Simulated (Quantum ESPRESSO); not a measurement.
# Angle-resolved view of the (110) face of CsCl-type AlRu (12-atom slab), part 5 of 5

How far below the vacuum do the levels of the (110) face of CsCl-type AlRu (12-atom slab) lie, and where along the normal do they sit?

Quantum ESPRESSO 7.5; DFT, PBEsol, plane waves, ultrasoft GBRV pseudopotentials, scalar-relativistic.

So far. Step 5 (Projected DOS and spectra): At the Fermi level the DOS is 11.19 states/eV a cell, and on the broadened curves Ru 4d holds 83 % of the total there.

**6. Bands by layer (continued)**

A(k,E), top over k along the path and E. Zero: Fermi level.

Values in eV⁻¹, 12 rows by 16 columns, each cell a mean:
```
1.06 1.10 0.58 0.32 0.37 0.47 0.46 1.00 1.22 0.80 0.63 0.65 0.80 0.20 0.71 1.08
1.35 0.70 0.40 0.32 0.33 0.54 0.85 0.70 0.52 0.53 0.66 0.91 1.05 1.33 1.77 1.55
0.88 0.69 0.89 0.43 0.15 0.16 0.17 0.21 0.37 0.88 0.86 0.85 1.20 1.49 1.05 0.83
1.72 1.59 1.13 1.88 2.51 2.46 2.42 2.43 2.08 0.62 0.21 0.86 1.52 1.40 1.39 1.61
1.51 2.09 2.42 3.04 3.37 3.07 2.33 1.49 1.55 2.48 3.11 3.21 2.60 2.27 1.64 1.50
1.12 1.98 2.73 2.09 1.88 2.23 2.69 3.13 3.20 3.19 3.22 2.60 2.40 1.89 1.87 1.20
2.05 1.24 1.01 1.76 1.15 1.11 1.50 1.95 2.06 2.40 2.34 2.02 1.98 1.81 1.57 2.00
1.01 1.75 2.48 1.99 2.15 1.92 1.26 0.99 0.99 1.06 1.07 1.58 1.49 1.51 1.36 1.02
1.93 1.28 0.22 0.13 0.18 0.46 0.98 0.92 0.86 0.72 0.50 0.19 0.29 0.78 1.41 1.74
1.40 0.79 0.72 0.35 0.15 0.28 0.55 0.70 0.65 0.68 0.87 1.17 1.34 1.47 1.69 1.85
0.42 0.52 0.39 0.67 0.79 0.74 0.61 0.80 0.85 0.97 1.11 0.83 0.63 0.49 0.24 0.18
0.06 0.44 0.38 0.28 0.22 0.26 0.34 0.66 0.85 0.46 0.08 0.04 0.04 0.04 0.04 0.04
```
Columns: k along the path (Å⁻¹) from 0 to 3.59 (not evenly spaced); rows upwards: E (eV) from -7.7 to 3.60.

A(k,E), middle over k along the path and E. Zero: Fermi level.

Ten even steps from '0' (0.03 eV⁻¹) to '9' (4.65 eV⁻¹), each cell a mean:
```
2232020000010100001101112200000001322
3212200001110111111111000030000013233
4321110110001134443333222213333344444
1000010001111100000000000001222442211
2311101000000000000000000111123222222
1130011100000000000000000000211110111
2333221223333333333321000003221223222
1113123555555533333323311242133232211
4455656677544454332345579977756533334
2234795433777776655556665444443233322
2222123224444445567776667755554443332
1111001232111122221223443233334542211
3333233532221222345554543223343212233
1123679876665544323332124565543222211
2334531112334322221112213433333332222
4453100000000121110000221000012122344
4532100000000001102222100000000232334
4211111000000000120000110001111224554
2110111111111222102221112565554443222
0111101110001111210001143100000000000
0010010000100001121123310000000000000
0001000100000110003320000000000000000
```
Columns: k along the path (Å⁻¹) from 0 to 3.59 (not evenly spaced); rows upwards: E (eV) from -7.7 to 3.60.

Peaks of A(k,E) at the labelled points: for each region the eleven nearest the zero at most, each over 6 % of that point's highest, and the highest may be left out; weight and spread sum the levels within three half widths or 0.3 eV, so near peaks share levels. Peaks of the spectral function, the first 40 of 132 rows:

| point | weight on | E (eV) | A (1/eV) | weight near the peak | rms spread of levels (eV) |
| --- | --- | --- | --- | --- | --- |
| X | total | -1.72 | 6.003 | 2 | 0.047 |
| X | total | -1.26 | 4.132 | 1 | 0 |
| X | total | -0.76 | 8.244 | 3 | 0.059 |
| X | total | -0.36 | 4.698 | 2 | 0.128 |
| X | total | -0.12 | 4.587 | 2 | 0.128 |
| X | total | 0.26 | 7.354 | 3 | 0.117 |
| X | total | 0.5 | 4.931 | 4 | 0.208 |
| X | total | 0.74 | 4.328 | 2 | 0.127 |
| X | total | 1.22 | 4.68 | 2 | 0.08 |
| X | total | 1.34 | 4.649 | 2 | 0.08 |
| X | total | 2.04 | 4.915 | 3 | 0.105 |
| X | top | -1.7 | 1.84 | 0.592 | 0.047 |
| X | top | -1.26 | 1.04 | 0.227 | 0 |
| X | top | -0.76 | 2.514 | 0.903 | 0.059 |
| X | top | -0.36 | 1.734 | 0.839 | 0.127 |
| X | top | -0.12 | 1.968 | 0.839 | 0.127 |
| X | top | 0.26 | 2.614 | 1.1 | 0.121 |
| X | top | 0.5 | 1.866 | 1.45 | 0.206 |
| X | top | 0.74 | 1.523 | 0.746 | 0.127 |
| X | top | 1.22 | 1.403 | 0.581 | 0.08 |
| X | top | 1.34 | 1.364 | 0.581 | 0.08 |
| X | top | 2.02 | 1.691 | 0.959 | 0.11 |
| X | middle | -2.34 | 1.097 | 0.334 | 0.058 |
| X | middle | -1.74 | 2.36 | 0.816 | 0.047 |
| X | middle | -1.26 | 2.052 | 0.546 | 0 |
| X | middle | -0.76 | 3.216 | 1.194 | 0.058 |
| X | middle | -0.38 | 1.246 | 0.734 | 0.187 |
| X | middle | 0.26 | 2.126 | 0.801 | 0.106 |
| X | middle | 0.48 | 1.203 | 1.1 | 0.213 |
| X | middle | 0.76 | 1.285 | 0.508 | 0.125 |
| X | middle | 1.22 | 1.875 | 0.839 | 0.08 |
| X | middle | 1.34 | 1.921 | 0.839 | 0.08 |
| X | middle | 2.24 | 3.183 | 1.435 | 0.125 |
| Γ | total | -3.56 | 12.38 | 6 | 0.134 |
| Γ | total | -3.04 | 8.172 | 4 | 0.166 |
| Γ | total | -2.32 | 3.98 | 1 | 0 |
| Γ | total | -1.56 | 8.47 | 3 | 0.095 |
| Γ | total | -1.16 | 12.82 | 6 | 0.102 |
| Γ | total | -1 | 12.33 | 8 | 0.159 |
| Γ | total | -0.82 | 10.66 | 6 | 0.151 |

States with weight above 0.08 nearest the zero at Γ of the zone, within the window kept, -8.0 to 3.6 eV (levels that the program groups as degenerate share a row):

| E (eV) | weight, total | weight, top | weight, middle |
| --- | --- | --- | --- |
| -0.41 | 1.00 | 0.44 | 0.12 |
| -0.41 | 1.00 | 0.28 | 0.45 |
| -0.31 | 1.00 | 0.31 | 0.38 |
| -0.04 | 1.00 | 0.46 | 0.09 |
| -0.03 | 1.00 | 0.47 | 0.06 |
| 0.04 | 1.00 | 0.29 | 0.42 |
| 0.08 | 1.00 | 0.48 | 0.04 |
| 0.11 | 1.00 | 0.48 | 0.04 |
| 0.12 | 1.00 | 0.26 | 0.48 |
| 0.14 | 1.00 | 0.35 | 0.30 |

States with weight above 0.08 nearest the zero at Y of the zone, within the window kept, -8.0 to 3.6 eV (levels that the program groups as degenerate share a row):

| E (eV) | weight, total | weight, top | weight, middle |
| --- | --- | --- | --- |
| -1.61 | 2.00 | 0.21 | 1.59 |
| -1.59 | 2.00 | 0.46 | 1.09 |
| -1.55 | 2.00 | 0.90 | 0.20 |
| -1.38 | 2.00 | 0.94 | 0.12 |
| -1.31 | 2.00 | 0.85 | 0.30 |
| -0.85 | 2.00 | 0.64 | 0.72 |
| -0.26 | 2.00 | 0.58 | 0.83 |
| 0.14 | 2.00 | 0.86 | 0.29 |
| 0.37 | 2.00 | 0.62 | 0.76 |
| 0.55 | 2.00 | 0.98 | 0.04 |

States with weight above 0.08 nearest the zero at S of the zone, within the window kept, -8.0 to 3.6 eV (levels that the program groups as degenerate share a row):

| E (eV) | weight, total | weight, top | weight, middle |
| --- | --- | --- | --- |
| -1.66 | 2.00 | 0.50 | 0.99 |
| -1.47 | 2.00 | 0.75 | 0.49 |
| -1.45 | 2.00 | 0.71 | 0.59 |
| -0.83 | 2.00 | 0.43 | 1.15 |
| -0.70 | 2.00 | 0.76 | 0.49 |
| -0.67 | 2.00 | 0.72 | 0.56 |
| -0.34 | 2.00 | 0.90 | 0.19 |
| 0.16 | 2.00 | 0.66 | 0.67 |
| 0.67 | 2.00 | 0.72 | 0.57 |
| 1.29 | 2.00 | 0.78 | 0.45 |

**7. What came out**

| Quantity | Value |
| --- | --- |
| work function | 4.80 eV |
| Ru 4d centre of the filled part above −10 eV, from the plotted curve, layer 1 | -1.83 eV |
| Ru 4d centre of the filled part above −10 eV, from the plotted curve, layer 3 | -2.18 eV |
| Ru 4d centre of the filled part above −10 eV, from the plotted curve, middle | -2.18 eV |

**Reading.** The Fermi level of the (110) face of CsCl-type AlRu (12-atom slab) lies 4.80 eV below the vacuum. Only the strongest levels a point were stored, too few to count surface states. At 21.2 eV the valence spectrum has its highest listed peaks within 10.8 eV at 0.8 eV (Ru 4d), 2.9 eV (Ru 4d) and 3.3 eV (Ru 4d). At 1486.7 eV the valence spectrum has its highest listed peaks within 11 eV at 0.8 eV (Ru 4d), 2.9 eV (Ru 4d) and 3.4 eV (Ru 4d). The shell named is the one with most of the intensity, cross sections included, not always the one with most states there. In the main run, from 1486.7 eV towards hard X-rays the Ru 5s share grows by 9 points, as its cross section falls more slowly with photon energy than those of the shells it gains on. The slab's own atoms span 10.5 Å, so bulk bands appear as a few quantum-well levels, and states of the two faces can mix.

Wall times in the study that this comes from, which may hold more runs than are used here (PBEsol, AlRu, 12 atoms, cutoff 544.2 eV), on shared hosts:

| program | run | k-mesh | hardware | wall time |
| --- | --- | --- | --- | --- |
| Quantum ESPRESSO's pw.x | relaxation of atoms | 10×8×1 | 4 MPI ranks of Arm Neoverse V1 | 30 min |
| Quantum ESPRESSO's pw.x | SCF | 12×10×1 | 4 MPI ranks of Arm Neoverse V1 | 5.3 min |
| Quantum ESPRESSO's pp.x and average.x | post-processing | 12×10×1 | 1 thread of Arm Neoverse V1 | 2.1 s |
| Quantum ESPRESSO's projwfc.x | projections | 12×10×1 | 4 MPI ranks of Arm Neoverse V1 | 4.7 s |
| Quantum ESPRESSO's pw.x | bands at fixed density | – | 4 MPI ranks of Arm Neoverse V1 | 1.9 min |

Each time is that of one step. Some steps read the files of earlier runs, which need not all be listed here.

[Logs are printed without paths, hosts, clocks, repeated set-up lines and the standing remarks that a program may print on its own settings, such as how far it seeks lower states.]

[Hosts, paths, dates, database ids (printed as entryN), source tags and the programs' standing remarks are cut or masked in the printed files.]

[Maps of the electrostatic potential energy from the unnamed code leave out the sawtooth potential of an applied field or a dipole correction, so their vacuum need not be flat; work functions include it.]
